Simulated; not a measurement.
# Cost against accuracy in the optics of H3C2, part 2 of 2

Aim: to see which settings the spectrum of H3C2 depends on, and what each costs. The cell comes from an older database entry, whose edges can differ from later determinations, mostly by under a per cent.

DFT, PBE, plane-wave PAW, default files, scalar-relativistic, independent-particle optical response without local fields.

So far. Step 5 (Scissors of 1.2 eV): ε∞ goes from 2.79 to 2.59, the least direct gap goes from 5.28 to 6.48 eV, the onset goes from 5.53 to 6.72 eV and the main peak goes from 6.38 to 7.58 eV, at about the same cost.

## (6) Scissors of 1.6 eV (continued)

The runs together, line E ∥ x. The Im ε, E ∥ x by photon energy; read off at these points:

| photon energy (eV) | base run | scissors of 1.6 eV |
| --- | --- | --- |
| 5.250 | 1.6e-4 | 0 |
| 5.500 | 0.0582 | 0 |
| 5.750 | 0.832 | 0 |
| 6.000 | 3.65 | 0 |
| 6.250 | 12.5 | 0 |
| 6.400 | 16.1 | 0 |
| 6.500 | 13.4 | 0 |
| 6.750 | 11.7 | 0 |
| 7.000 | 5.96 | 0.00827 |
| 7.250 | 2.97 | 0.286 |
| 7.500 | 1.98 | 2.32 |
| 7.750 | 1.45 | 8.22 |
| 8.000 | 1.07 | 16.1 |
| 8.250 | 0.797 | 11.7 |
| 8.500 | 0.705 | 8.53 |
| 8.750 | 0.491 | 3.95 |
| 9.000 | 0.428 | 2.15 |
| 9.250 | 0.453 | 1.67 |
| 9.500 | 0.463 | 1.20 |
| 9.750 | 0.581 | 0.886 |
| 10.000 | 1.16 | 0.732 |
| 10.250 | 1.81 | 0.590 |
| 10.500 | 2.02 | 0.449 |
| 10.750 | 1.69 | 0.421 |
| 11.000 | 1.61 | 0.463 |
| 11.250 | 1.56 | 0.525 |
| 11.500 | 1.76 | 0.858 |
| 11.750 | 2.46 | 1.61 |
| 12.000 | 2.09 | 2.00 |
| 12.250 | 1.55 | 1.82 |
| 12.500 | 1.55 | 1.65 |
| 12.750 | 1.71 | 1.51 |
| 13.000 | 1.49 | 1.67 |
| 13.250 | 1.82 | 2.11 |
| 13.500 | 2.65 | 2.42 |
| 13.750 | 3.18 | 1.67 |
| 13.800 | 3.21 | 1.59 |
| 14.000 | 2.70 | 1.53 |

ε∞ goes from 2.79 to 2.54, the least direct gap goes from 5.28 to 6.88 eV, the onset goes from 5.53 to 7.11 eV and the main peak goes from 6.38 to 7.98 eV, at about the same cost.

## (7) Scissors of 2 eV

input.yaml reads:

```yaml
crystal:
  lattice:
    - [3.579445, -3.227645, 0.0]
    - [3.579445, 3.227645, 0.0]
    - [-0.7818911305, 0.0, 4.0025240002]
  atoms:
    - { symbol: C, position: [0.7268, 0.7268, 0.719] }
    - { symbol: C, position: [0.2732, 0.2732, 0.281] }
    - { symbol: C, position: [0.9213, 0.9213, 0.9161] }
    - { symbol: C, position: [0.0787, 0.0787, 0.0839] }
    - { symbol: H, position: [0.4854, 0.217, 0.2281] }
    - { symbol: H, position: [0.783, 0.5146, 0.7719] }
    - { symbol: H, position: [0.5146, 0.783, 0.7719] }
    - { symbol: H, position: [0.217, 0.4854, 0.2281] }
    - { symbol: H, position: [0.73, 0.73, 0.4525] }
    - { symbol: H, position: [0.27, 0.27, 0.5475] }
kpoints:
  mp_grid: { grid: [5, 5, 6] }
scf:
  occupations: { method: fixed }
hamiltonian:
  xc: pbe
  pseudopotentials: { kind: paw }
output:
  optics:
    e_range: [0, 14]
    de: 0.05
    sigma: 0.1
    scissors: 2.0
    nscf_kmesh: { grid: [6, 6, 6] }
    bands: { spectra_wanted_up_to: 14 }
```

The run is started by

```
dft run input.yaml --threads 4 --pin off --max-ram 8192MiB --backend cpu --events-out ev --progress --plain --runs-dir out
```

Numbers of over 12 decimals in the logs are rounded to 6 here.

The program printed:

```text
[...]
Crystal: 10 atoms, lattice volume = 92.484 Å³
Basis set: ecut = 420 eV, 1795 PW (Γ)
Bands: 21, of which v1, the nominal top of the filled ones, is band 11 counted from 1 (10 counted from 0)
[...]
k-points: 48 of 150
[...]
SCF 1 converged in 9 iterations: F = -1098.429693 eV  dr2 = 1.79e-12
[...]
SCF converged after 9 iterations
Free energy (F): -1098.429693 eV
[...]
Fermi energy:    -0.630467 eV
[...]
(head of the table of spectra)
# eps_inf(xx yy zz) = 2.844826 2.152545 2.454538
# eps_inf_bands = all
# eps_inf_summed_bands(xx yy zz) = 2.785943 2.070535 2.382685
# eps_inf_completed(xx yy zz) = 2.844826 2.152545 2.454538
# k_sum = mesh_cells
# eps2_relative_error = 0.0017
# eps_inf_relative_error = 0.0044
# f_sum_n_eff(xx yy zz) = 16.040741 14.384306 15.113039 of n_electrons = 22.000000
# f_sum_n_eff_momentum_only(xx yy zz) = 17.460153 16.005763 16.659896
# n_bands = 32
# n_bands_set_by = photon_energy
# valid_up_to_ev = 20.396574
# evaluated_top_ev = 37.100000
# all_electron_strengths = true
# band_completion = completed
# lanczos_steps = 8
# wanted_up_to_ev = 14.000000
# change_inside_cells = 0.0011 (estimated)
```

Run time: 41 s. Hardware: 4 threads of AMD EPYC (Zen 3), shared host; peak memory 0.95 GiB; 2.6 min of CPU time.

Read-outs, printed or worked out from the files:

```
electronic dielectric constant ε∞, mean over x, y and z (by symmetry where fewer were run) : 2.484
absorption onset, first axis (α over 10⁴ cm⁻¹, or the direct gap if that lies higher)      : 7.511 eV
main peak of Im epsilon, first axis                                                        : 8.376 eV
centre of weight of the strongest loss peak in the window                                  : 10.50 eV
least direct gap on the mesh                                                               : 7.283 eV
spectra valid up to                                                                        : 20.40 eV
```

The runs together, line E ∥ x. Table of Im ε, E ∥ x by photon energy; read off at these points:

| photon energy (eV) | base run | scissors of 2 eV |
| --- | --- | --- |
| 5.00 | 0 | 0 |
| 5.50 | 0.0582 | 0 |
| 6.00 | 3.65 | 0 |
| 6.40 | 16.1 | 0 |
| 6.50 | 13.4 | 0 |
| 7.00 | 5.96 | 0 |
| 7.50 | 1.98 | 0.0582 |
| 8.00 | 1.07 | 3.65 |
| 8.40 | 0.732 | 16.1 |
| 8.50 | 0.705 | 13.4 |
| 9.00 | 0.428 | 5.96 |
| 9.50 | 0.463 | 1.98 |
| 10.00 | 1.16 | 1.07 |
| 10.50 | 2.02 | 0.705 |
| 11.00 | 1.61 | 0.428 |
| 11.50 | 1.76 | 0.463 |
| 12.00 | 2.09 | 1.16 |
| 12.50 | 1.55 | 2.02 |
| 13.00 | 1.49 | 1.61 |
| 13.50 | 2.65 | 1.76 |
| 13.80 | 3.21 | 2.54 |
| 14.00 | 2.70 | 2.09 |

ε∞ goes from 2.79 to 2.48, the least direct gap goes from 5.28 to 7.28 eV, the onset goes from 5.53 to 7.51 eV and the main peak goes from 6.38 to 8.38 eV, at about the same cost.

## (8) The ladder

Times are for 4 threads of AMD EPYC (Zen 3), shared host. The runs compared:

| no. | run | least direct gap on the mesh (eV) | absorption onset, first axis (α over 10⁴ cm⁻¹, or the direct gap if that lies higher) (eV) | electronic dielectric constant ε∞, mean over x, y and z (by symmetry where fewer were run) | main peak of Im epsilon, first axis (eV) | time | memory (GiB) |
| --- | --- | --- | --- | --- | --- | --- | --- |
| 1 | spectrum | 5.283 | 5.534 | 2.789 | 6.376 | 48 s | 0.95 |
| 2 | scissors of 0.4 eV | 5.683 | 5.928 | 2.717 | 6.776 | 43 s | 0.94 |
| 3 | scissors of 0.8 eV | 6.083 | 6.323 | 2.651 | 7.176 | 42 s | 0.95 |
| 4 | scissors of 1.2 eV | 6.483 | 6.718 | 2.591 | 7.576 | 41 s | 0.94 |
| 5 | scissors of 1.6 eV | 6.883 | 7.114 | 2.535 | 7.976 | 40 s | 0.94 |
| 6 | scissors of 2 eV | 7.283 | 7.511 | 2.484 | 8.376 | 41 s | 0.95 |

## (9) Results

| Property | Result |
| --- | --- |
| electronic dielectric constant ε∞, mean over x, y and z (by symmetry where fewer were run) (independent particles) | 2.79 |
| absorption onset, first axis (α over 10⁴ cm⁻¹, or the direct gap if that lies higher) | 5.53 eV |
| main peak of Im epsilon, first axis | 6.38 eV |
| centre of weight of the strongest loss peak in the window, first axis | 8.44 eV |

What this shows: ε∞ moves most in “scissors of 2 eV” (-11 %), “scissors of 1.6 eV” (-9 %) and “scissors of 1.2 eV” (-7 %). The absorption coefficient passes 10⁴ cm⁻¹ at 5.53 eV, in the ultraviolet, so the visible is passed. Across the runs of step 8 the least direct gap on the mesh runs from 5.28 eV (spectrum) to 7.28 eV (scissors of 2 eV). Excitons and phonon-assisted transitions are missing, and so are local fields; PBE gaps are as a rule too small, which pulls the onset down and ε∞ up. In the base run ε includes the program's bounded estimate of what the bands above those summed add.

[Logs are printed without paths, hosts, clocks, repeated set-up lines and the standing remarks that a program may print on its own settings, such as how far it seeks lower states.]

[Hosts, paths, dates, database ids (printed as entryN), source tags and the programs' standing remarks are cut or masked in the printed files.]
